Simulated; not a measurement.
# Compressing and expanding Pnnm (COD entry) AlH3, size series (432 atoms), part 2 of 2

How stiff is Pnnm (COD entry) AlH3, size series (432 atoms), and how do its levels respond to strain?

Kohn-Sham DFT, PBE, PAW (set soft_2), plane waves.

The cell: 108 Al and 324 H. The Brillouin zone is sampled at Γ only.

So far. Step 2 (Single point at the start): The r.m.s. force at the start is 0.36 eV/Å. Step 3 (Cell and atoms relaxed): The relaxation converged after 6 steps, with a largest force component of 0.0028 eV/Å.

### Step 5. Volume -3 %

The relaxed cell is scaled evenly and the atoms are relaxed again; the stress at the end gives one point of P(V).

File input.yaml:

```yaml
crystal:
  lattice:
    - [16.18867, 0.0, 0.0]
    - [0.0, 14.71023, 0.0]
    - [0.0, 0.0, 17.24282]
  atoms:
    - { symbol: Al, position: [0.0, 0.0, 0.16667] }
    - { symbol: Al, position: [0.16667, 0.25, 0.0] }
    - { symbol: Al, position: [0.26294, 0.04265, 0.0] }
    - { symbol: Al, position: [0.0704, 0.45735, 0.0] }
    - { symbol: Al, position: [0.23706, 0.29265, 0.16667] }
    - { symbol: Al, position: [0.09627, 0.20735, 0.16667] }
    [... 420 atom lines left out ...]
    - { symbol: H, position: [0.80054, 0.81898, 0.83333] }
    - { symbol: H, position: [0.86612, 0.68102, 0.83333] }
    - { symbol: H, position: [0.89161, 0.65017, 0.66667] }
    - { symbol: H, position: [0.77505, 0.84983, 0.66667] }
    - { symbol: H, position: [0.94172, 0.90017, 0.83333] }
    - { symbol: H, position: [0.72495, 0.59983, 0.83333] }
kpoints:
  mp_grid: { grid: [1, 1, 1] }
hamiltonian:
  xc: pbe
scf:
  occupations: { method: fixed }
output:
  forces: true
  eigenvalues: true
  stress: true
relax:
  f_tol: 0.05
  max_steps: 70
```

Run with:

```
dft run input.yaml --threads 4 --pin off --max-ram 8192MiB --backend cpu --events-out ev --progress --plain --runs-dir out
```

Numbers of over 12 decimals in the logs are rounded to 6 here.

The log of the run:

```text
[...]
Warning: output.stress: scf.convergence.dr2_threshold = 1e-7 eV (the SCF's general default) is looser than the 1.08e-8 eV advised for a printed stress (1e-10 eV for each atom of the cell: 432, of which 108 are counted). What an SCF threshold leaves in a stress goes as its square root, and in the free energy as the threshold itself, and one threshold admits the most on a small cell: [...]
[...]
Crystal: 432 atoms, lattice volume = 4106.189 Å³
Basis set: ecut = 420 eV, 80219 PW (Γ), exchange–correlation on 240×200×240 points (8 copies of the dense FFT grid, shifted against one another)
Bands: 756, of which v1, the nominal top of the filled ones, is band 324 counted from 1 (323 counted from 0)
Symmetry: 144 space group operations
[...]
k-points: 1
[...]
SCF iter   1: F=—  HF=-63191.810037 eV  |F-HF|=—  |Δ(HF+E_count)|=         —  Δρ=3.11e-3  dr2=5.57e-1  ethr=1.77e-3  ⟨swp⟩=5.0  Hψ=2689  notcnv=0  defer=427
[...]
SCF iter   5: F=—  HF=-63191.677236 eV  |F-HF|=—  |Δ(HF+E_count)|=   1.41e-4  Δρ=1.01e-5  dr2=6.43e-6  ethr=2.03e-8  ⟨swp⟩=2.0  Hψ=631  notcnv=0  defer=426
SCF iter   6: F=-63191.677248 eV  HF=-63191.677248 eV  |F-HF|=1.51e-7  |Δ(HF+E_count)|=   1.20e-5  Δρ=1.84e-6  dr2=1.85e-7  ethr=9.92e-10  ⟨swp⟩=20.0  Hψ=7737  notcnv=0
SCF 1 converged in 6 iterations: F = -63191.677248 eV  dr2 = 1.85e-7
[...]
relax step   1: F+E_penalty+E_count = -63191.67724815 eV  Δ(F+E_penalty+E_count) = +0.000e0 eV  max|allowed force component| = 1.097e-1 eV/Å  Δτ_max = 0.0000 Å  (6 SCF iters, dr2 threshold 6.25e-5 eV, accepted)
[...]
SCF iter   1: F=—  HF=-63191.967406 eV  |F-HF|=—  |Δ(HF+E_count)|=         —  Δρ=2.39e-3  dr2=2.01e-1  ethr=3.01e-5  ⟨swp⟩=2.0  Hψ=2101  notcnv=0  defer=430
[...]
SCF iter   6: F=—  HF=-63191.907943 eV  |F-HF|=—  |Δ(HF+E_count)|=   1.11e-7  Δρ=3.09e-6  dr2=3.12e-7  ethr=3.91e-10  ⟨swp⟩=3.0  Hψ=712  notcnv=0
SCF iter   7: F=-63191.907943 eV  HF=-63191.907943 eV  |F-HF|=9.82e-10  |Δ(HF+E_count)|=   1.17e-7  Δρ=4.59e-7  dr2=7.68e-9  ethr=1.54e-11  ⟨swp⟩=4.0  Hψ=1475  notcnv=0
SCF 2 converged in 7 iterations: F = -63191.907943 eV  dr2 = 7.68e-9
[...]
relax step   2: F+E_penalty+E_count = -63191.90794274 eV  Δ(F+E_penalty+E_count) = -2.307e-1 eV  max|allowed force component| = 3.342e-2 eV/Å  Δτ_max = 0.0202 Å  (7 SCF iters, accepted)
SCF converged after 7 iterations
Free energy (F): -63191.907943 eV
[...]
Internal energy: -63191.907943 eV  (E = F + TS)
E sigma→0 (E₀):  -63191.907943 eV
Fermi energy:    0.513460 eV
[...]
Σ components = -63191.907943   (vs F -63191.907943, Δ=0.00e0)
--- Forces (eV/Å), atoms counted from 1 ---
  atom   1  Al     0.00000000    -0.00000000    -0.00000000
  atom   2  Al     0.00000000     0.00000000    -0.00000000
  atom   3  Al    -0.03342257     0.01727535     0.00000000
  atom   4  Al     0.03342257    -0.01727535    -0.00000000
[...]
atom 432  H     -0.00118206    -0.01654975    -0.00000000
  max |Σ_I F_I| component: 6.00e-16 eV/Å
--- Stress (GPa, compression-positive) ---
        1.472981       0.000000       0.000000
        0.000000       1.339791       0.000000
        0.000000      -0.000000       1.379065
  P = ⅓ Tr σ = 1.3973 GPa (13.973 kbar)
--- Band table (eV) ---
[...]
--- Relaxed structure (2 steps of the walk, 2 accepted, 0 SCFs on fresh bases) ---
  F+E_penalty+E_count = -63191.90794274 eV   max|allowed force component| = 3.342e-2 eV/Å
  atoms:
    - { symbol: Al, position: [0, 0, 0.166667] }
    - { symbol: Al, position: [0.166667, 0.25, 0] }
    - { symbol: Al, position: [0.262979, 0.042875, 0] }
    - { symbol: Al, position: [0.070355, 0.457125, 0] }
[...]
- { symbol: H, position: [0.725599, 0.599266, 0.833333] }
```

It took 91 s on 4 threads of Intel Xeon 6975P-C (Granite Rapids), shared host; peak memory 6.2 GiB.

The program notes that the SCF threshold is loose for the stress.

The relaxation converged after 2 steps, 0.231 eV below its start, with a largest force component of 0.033 eV/Å.

Volume -3 %: the energy stands 0.530 eV above that of the reference, at a pressure of 1.40 GPa.

### Step 6. Volume +3 %

The relaxed cell is scaled to another volume.

input.yaml, the sections that differ from step 5:

```yaml
crystal:
  lattice:
    - [16.5158, 0.0, 0.0]
    - [0.0, 15.00748, 0.0]
    - [0.0, 0.0, 17.59125]
  atoms:
    [... the 432 atom lines of step 5 ...]
# kpoints, hamiltonian, scf, output, relax: as in step 5
```

The log of the run:

```text
[...]
Crystal: 432 atoms, lattice volume = 4360.177 Å³
Basis set: ecut = 420 eV, 85279 PW (Γ), exchange–correlation on 240×216×240 points (8 copies of the dense FFT grid, shifted against one another)
Bands: 756, of which v1, the nominal top of the filled ones, is band 324 counted from 1 (323 counted from 0)
Symmetry: 144 space group operations
[...]
k-points: 1
[...]
SCF iter   1: F=—  HF=-63191.885893 eV  |F-HF|=—  |Δ(HF+E_count)|=         —  Δρ=2.96e-3  dr2=5.43e-1  ethr=1.77e-3  ⟨swp⟩=5.0  Hψ=2688  notcnv=0  defer=427
[...]
SCF iter   5: F=-63191.740265 eV  HF=-63191.740257 eV  |F-HF|=8.33e-6  |Δ(HF+E_count)|=   9.46e-5  Δρ=8.87e-6  dr2=5.28e-6  ethr=1.66e-8  ⟨swp⟩=2.0  Hψ=564  notcnv=0  defer=426
SCF iter   6: F=-63191.740266 eV  HF=-63191.740266 eV  |F-HF|=1.65e-7  |Δ(HF+E_count)|=   9.37e-6  Δρ=1.61e-6  dr2=1.36e-7  ethr=8.14e-10  ⟨swp⟩=19.0  Hψ=7718  notcnv=0
SCF 1 converged in 6 iterations: F = -63191.740266 eV  dr2 = 1.36e-7
[...]
relax step   1: F+E_penalty+E_count = -63191.74026621 eV  Δ(F+E_penalty+E_count) = +0.000e0 eV  max|allowed force component| = 1.020e-1 eV/Å  Δτ_max = 0.0000 Å  (6 SCF iters, dr2 threshold 6.25e-5 eV, accepted)
[...]
SCF iter   1: F=—  HF=-63192.022239 eV  |F-HF|=—  |Δ(HF+E_count)|=         —  Δρ=2.43e-3  dr2=2.26e-1  ethr=3.36e-5  ⟨swp⟩=2.0  Hψ=2101  notcnv=0  defer=430
[...]
SCF iter   5: F=—  HF=-63191.948569 eV  |F-HF|=—  |Δ(HF+E_count)|=   1.17e-2  Δρ=6.22e-6  dr2=1.46e-6  ethr=7.44e-10  ⟨swp⟩=3.0  Hψ=678  notcnv=0  defer=424
SCF iter   6: F=-63191.948569 eV  HF=-63191.948569 eV  |F-HF|=6.34e-9  |Δ(HF+E_count)|=   5.88e-7  Δρ=9.02e-7  dr2=4.89e-8  ethr=1.54e-11  ⟨swp⟩=17.0  Hψ=6687  notcnv=0
SCF 2 converged in 6 iterations: F = -63191.948569 eV  dr2 = 4.89e-8
[...]
relax step   2: F+E_penalty+E_count = -63191.94856931 eV  Δ(F+E_penalty+E_count) = -2.083e-1 eV  max|allowed force component| = 3.114e-2 eV/Å  Δτ_max = 0.0222 Å  (6 SCF iters, accepted)
SCF converged after 6 iterations
Free energy (F): -63191.948569 eV
[...]
Internal energy: -63191.948569 eV  (E = F + TS)
E sigma→0 (E₀):  -63191.948569 eV
Fermi energy:    0.147481 eV
[...]
Σ components = -63191.948569   (vs F -63191.948569, Δ=0.00e0)
--- Forces (eV/Å), atoms counted from 1 ---
  atom   1  Al    -0.00000000    -0.00000000    -0.00000000
  atom   2  Al    -0.00000000     0.00000000     0.00000000
  atom   3  Al     0.03113592    -0.01439850    -0.00000000
  atom   4  Al    -0.03113592     0.01439850     0.00000000
[...]
atom 432  H      0.00659812     0.01567758    -0.00000000
  max |Σ_I F_I| component: 6.73e-16 eV/Å
--- Stress (GPa, compression-positive) ---
       -1.241206       0.000000       0.000000
       -0.000000      -1.110803       0.000000
        0.000000       0.000000      -1.173264
  P = ⅓ Tr σ = -1.1751 GPa (-11.751 kbar)
--- Band table (eV) ---
[...]
--- Relaxed structure (2 steps of the walk, 2 accepted, 0 SCFs on fresh bases) ---
  F+E_penalty+E_count = -63191.94856931 eV   max|allowed force component| = 3.114e-2 eV/Å
  atoms:
    - { symbol: Al, position: [0, 0, 0.166667] }
    - { symbol: Al, position: [0.166667, 0.250000, 0] }
    - { symbol: Al, position: [0.262858, 0.042434, 0] }
    - { symbol: Al, position: [0.070476, 0.457566, 0] }
[...]
- { symbol: H, position: [0.724213, 0.600451, 0.833333] }
```

Run time: 98 s. Hardware: 4 threads; peak memory 6.5 GiB; 6.3 min of CPU time.

The relaxation converged after 2 steps, 0.208 eV below its start, with a largest force component of 0.031 eV/Å.

Volume +3 %: the energy stands 0.489 eV above that of the reference, at a pressure of -1.18 GPa.

### Step 7. Volume -6 %

The relaxed cell is scaled to another volume.

Input and log are left out; they have the form of those shown for this kind of step.

Run time: 2 min. Hardware: 4 threads of Intel Xeon 6975P-C (Granite Rapids), shared host; peak memory 5.9 GiB; 7.9 min of CPU time.

The relaxation converged after 3 steps, 1.03 eV below its start, with a largest force component of 0.022 eV/Å.

Volume -6 %: the energy stands 2.17 eV above that of the reference, at a pressure of 2.85 GPa.

### Step 8. Volume +6 %

The relaxed cell is scaled to another volume.

input.yaml, the sections that differ from step 6:

```yaml
crystal:
  lattice:
    - [16.67462, 0.0, 0.0]
    - [0.0, 15.15179, 0.0]
    - [0.0, 0.0, 17.76041]
  atoms:
    [... the 432 atom lines of step 5 ...]
# kpoints, hamiltonian, scf, output, relax: as in step 6
```

The log of the run:

```text
[...]
Crystal: 432 atoms, lattice volume = 4487.174 Å³
Basis set: ecut = 420 eV, 87691 PW (Γ), exchange–correlation on 240×216×240 points (8 copies of the dense FFT grid, shifted against one another)
Bands: 756, of which v1, the nominal top of the filled ones, is band 324 counted from 1 (323 counted from 0)
Symmetry: 144 space group operations
[...]
k-points: 1
[...]
SCF iter   1: F=—  HF=-63189.903828 eV  |F-HF|=—  |Δ(HF+E_count)|=         —  Δρ=2.91e-3  dr2=5.45e-1  ethr=1.77e-3  ⟨swp⟩=4.0  Hψ=2682  notcnv=0  defer=425
[...]
SCF iter   5: F=-63189.755211 eV  HF=-63189.755203 eV  |F-HF|=8.42e-6  |Δ(HF+E_count)|=   8.66e-5  Δρ=8.96e-6  dr2=5.28e-6  ethr=1.66e-8  ⟨swp⟩=2.0  Hψ=610  notcnv=0  defer=426
SCF iter   6: F=-63189.755212 eV  HF=-63189.755212 eV  |F-HF|=1.71e-7  |Δ(HF+E_count)|=   9.40e-6  Δρ=1.54e-6  dr2=1.31e-7  ethr=8.14e-10  ⟨swp⟩=20.0  Hψ=7862  notcnv=0
SCF 1 converged in 6 iterations: F = -63189.755212 eV  dr2 = 1.31e-7
[...]
relax step   1: F+E_penalty+E_count = -63189.75521235 eV  Δ(F+E_penalty+E_count) = +0.000e0 eV  max|allowed force component| = 1.948e-1 eV/Å  Δτ_max = 0.0000 Å  (6 SCF iters, dr2 threshold 6.25e-5 eV, accepted)
[...]
relax step   2: F+E_penalty+E_count = -63190.52897991 eV  Δ(F+E_penalty+E_count) = -7.738e-1 eV  max|allowed force component| = 5.869e-2 eV/Å  Δτ_max = 0.0464 Å  (6 SCF iters, accepted)
[...]
relax step   3: F+E_penalty+E_count = -63190.57998125 eV  Δ(F+E_penalty+E_count) = -5.100e-2 eV  max|allowed force component| = 1.821e-2 eV/Å  Δτ_max = 0.0111 Å  (5 SCF iters, accepted)
SCF converged after 5 iterations
Free energy (F): -63190.579981 eV
[...]
Internal energy: -63190.579981 eV  (E = F + TS)
E sigma→0 (E₀):  -63190.579981 eV
Fermi energy:    -0.022860 eV
[...]
Σ components = -63190.579981   (vs F -63190.579981, Δ=0.00e0)
--- Forces (eV/Å), atoms counted from 1 ---
  atom   1  Al     0.00000000     0.00000000     0.00000000
  atom   2  Al     0.00000000     0.00000000    -0.00000000
  atom   3  Al    -0.01821387     0.00951748     0.00000000
  atom   4  Al     0.01821387    -0.00951748    -0.00000000
[...]
atom 432  H      0.00336580     0.00830218    -0.00000000
  max |Σ_I F_I| component: 1.61e-16 eV/Å
--- Stress (GPa, compression-positive) ---
       -2.327681      -0.000000       0.000000
       -0.000000      -2.167974       0.000000
        0.000000       0.000000      -2.248723
  P = ⅓ Tr σ = -2.2481 GPa (-22.481 kbar)
--- Band table (eV) ---
[...]
--- Relaxed structure (3 steps of the walk, 3 accepted, 0 SCFs on fresh bases) ---
  F+E_penalty+E_count = -63190.57998125 eV   max|allowed force component| = 1.821e-2 eV/Å
  atoms:
    - { symbol: Al, position: [0, 0, 0.166667] }
    - { symbol: Al, position: [0.166667, 0.250000, 0] }
    - { symbol: Al, position: [0.263043, 0.041871, 0] }
    - { symbol: Al, position: [0.070290, 0.458129, 0] }
[...]
- { symbol: H, position: [0.723582, 0.601438, 0.833333] }
```

Run time: 2.3 min. Hardware: 4 threads; peak memory 6.7 GiB.

The relaxation converged after 3 steps, 0.825 eV below its start, with a largest force component of 0.018 eV/Å.

Volume +6 %: the energy stands 1.86 eV above that of the reference, at a pressure of -2.25 GPa.

### Step 9. Volume -10 %

The relaxed cell is scaled to another volume.

Input and log are left out; they have the form of those shown for this kind of step.

Wall time 1.9 min (4 threads of Intel Xeon 6975P-C (Granite Rapids), shared host); peak memory 5.8 GiB; 7.1 min of CPU time.

The relaxation converged after 3 steps, 3.10 eV below its start, with a largest force component of 0.033 eV/Å.

Volume -10 %: the energy stands 6.36 eV above that of the reference, at a pressure of 5.16 GPa.

### Step 10. Pressure against volume

Atoms are relaxed at each volume, in the scaled cell.

```csv
volume change (%),volume (Å³/atom),energy change (meV/atom),pressure (GPa),largest move on relaxing (Å),bonds,gap (eV)
-10,8.819,14.72,5.16,0.08,648,3.60
-6,9.211,5.02,2.85,0.05,648,3.49
-3,9.505,1.23,1.40,0.02,648,3.42
+0,9.799,0.00,0.00,-,648,3.33
+3,10.093,1.13,-1.18,0.02,648,3.24
+6,10.387,4.30,-2.25,0.05,648,3.16
```

### Step 11. Findings

The bulk modulus, from the slope of pressure against ln V over the three points nearest the relaxed volume, is 42.9 GPa; a quadratic over all points gives a pressure derivative of about 2.9. The gap goes from 3.60 eV at the smallest volume to 3.16 eV at the largest, -2.7 eV per unit of ln V by a straight line, on the run's k-points.

**Limits.** Strains are finite and relaxations stop at the force tolerance of the input, which can leave moduli too stiff; they are those of a static cell at zero temperature. Volumes are changed with the cell's shape held, so in an anisotropic solid the modulus lies over the one under free hydrostatic load. The program notes that the SCF threshold of the relaxations is loose for the stress.

The DFT runs together took 14 min of wall time.

[Logs are printed without paths, hosts, clocks, repeated set-up lines and the standing remarks that a program may print on its own settings, such as how far it seeks lower states.]

[Hosts, paths, dates, database ids (printed as entryN), source tags and the programs' standing remarks are cut or masked in the printed files.]
